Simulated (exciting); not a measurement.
Two BSE runs for the K K edge of K2HfF6, space group P-62m. Run A: exciting, all-electron LAPW+lo, LDA, exchange and screened direct term (singlet BSE), 2×2×4 shifted k points, 58 conduction bands, |G+q| up to 3 bohr⁻¹, full RPA screening with nempty = 92, Lorentzian half width 0.45 eV. Run B has a fault in its input.

Energy from the Kohn–Sham onset, core level to the lowest empty state found on the meshes used; one zero for both, scaled to A's maximum:

| E (eV) | A | B |
| --- | --- | --- |
| -7.0 | 0.01 | 0.01 |
| -6.5 | 0.02 | 0.01 |
| -6.0 | 0.02 | 0.01 |
| -5.5 | 0.02 | 0.01 |
| -5.0 | 0.03 | 0.02 |
| -4.5 | 0.03 | 0.02 |
| -4.0 | 0.04 | 0.02 |
| -3.5 | 0.07 | 0.03 |
| -3.0 | 0.08 | 0.03 |
| -2.5 | 0.09 | 0.04 |
| -2.0 | 0.13 | 0.06 |
| -1.5 | 0.25 | 0.11 |
| -1.0 | 0.58 | 0.25 |
| -0.5 | 0.64 | 0.37 |
| 0.0 | 0.64 | 0.33 |
| 0.5 | 0.76 | 0.42 |
| 1.0 | 0.89 | 0.50 |
| 1.5 | 1.00 | 0.57 |
| 2.0 | 0.85 | 0.54 |
| 2.5 | 0.69 | 0.45 |
| 3.0 | 0.68 | 0.47 |
| 3.5 | 0.63 | 0.61 |
| 4.0 | 0.40 | 0.51 |
| 4.5 | 0.33 | 0.37 |
| 5.0 | 0.43 | 0.31 |
| 5.5 | 0.56 | 0.35 |
| 6.0 | 0.73 | 0.44 |
| 6.5 | 0.77 | 0.56 |
| 7.0 | 0.83 | 0.65 |
| 7.5 | 0.76 | 0.82 |
| 8.0 | 0.67 | 0.78 |
| 8.5 | 0.60 | 0.74 |
| 9.0 | 0.60 | 0.70 |
| 9.5 | 0.69 | 0.81 |
| 10.0 | 0.55 | 0.94 |
| 10.5 | 0.44 | 0.82 |
| 11.0 | 0.38 | 0.68 |
| 11.5 | 0.32 | 0.61 |
| 12.0 | 0.24 | 0.47 |
| 12.5 | 0.22 | 0.38 |
| 13.0 | 0.21 | 0.34 |
| 13.5 | 0.19 | 0.31 |
| 14.0 | 0.19 | 0.29 |
| 14.5 | 0.15 | 0.23 |
| 15.0 | 0.15 | 0.20 |
| 15.5 | 0.17 | 0.21 |
| 16.0 | 0.15 | 0.21 |
| 16.5 | 0.15 | 0.21 |
| 17.0 | 0.16 | 0.23 |
| 17.5 | 0.15 | 0.22 |
| 18.0 | 0.16 | 0.21 |
| 18.5 | 0.17 | 0.22 |
| 19.0 | 0.18 | 0.23 |
| 19.5 | 0.20 | 0.23 |
| 20.0 | 0.28 | 0.30 |
| 20.5 | 0.31 | 0.39 |
| 21.0 | 0.27 | 0.41 |
| 21.5 | 0.21 | 0.33 |
| 22.0 | 0.16 | 0.25 |

Question: What most likely went wrong in run B?

The cutoff of the kernels is far too low (cutoff of the kernels (bohr⁻¹) from 3 to 0.6). Against run A the r.m.s. difference is 40 %. The highest maximum lies at 9.9 eV (0.95), against 1.5 eV (1.00). The first bright state moves from -3.26 to -0.73 eV. The kernels miss the short-range part of the Coulomb interaction, its components above their cutoff. Other settings could leave a like mark; this is the change that was made.

Measured cost of this study's runs, whether or not they are used above (exciting, LDA, LAPW, K2HfF6, 9 atoms), all on 2 MPI ranks of Arm Neoverse V2, shared host:

| run | k-mesh | empty bands | runs | wall time |
| --- | --- | --- | --- | --- |
| SCF | 3×3×4 | – | 2 | 3.9 to 4.4 min each |
| core-level BSE | 2×2×4 | 58 | 1 | 24 min |
| core-level BSE (altered settings) | 2×2×4 | 58 | 1 | 3.5 min |

Each time is that of one step. Some steps read the files of earlier runs, which need not all be listed here.

[Hosts, paths, dates, database ids (printed as entryN), source tags and the programs' standing remarks are cut or masked in the printed files.]
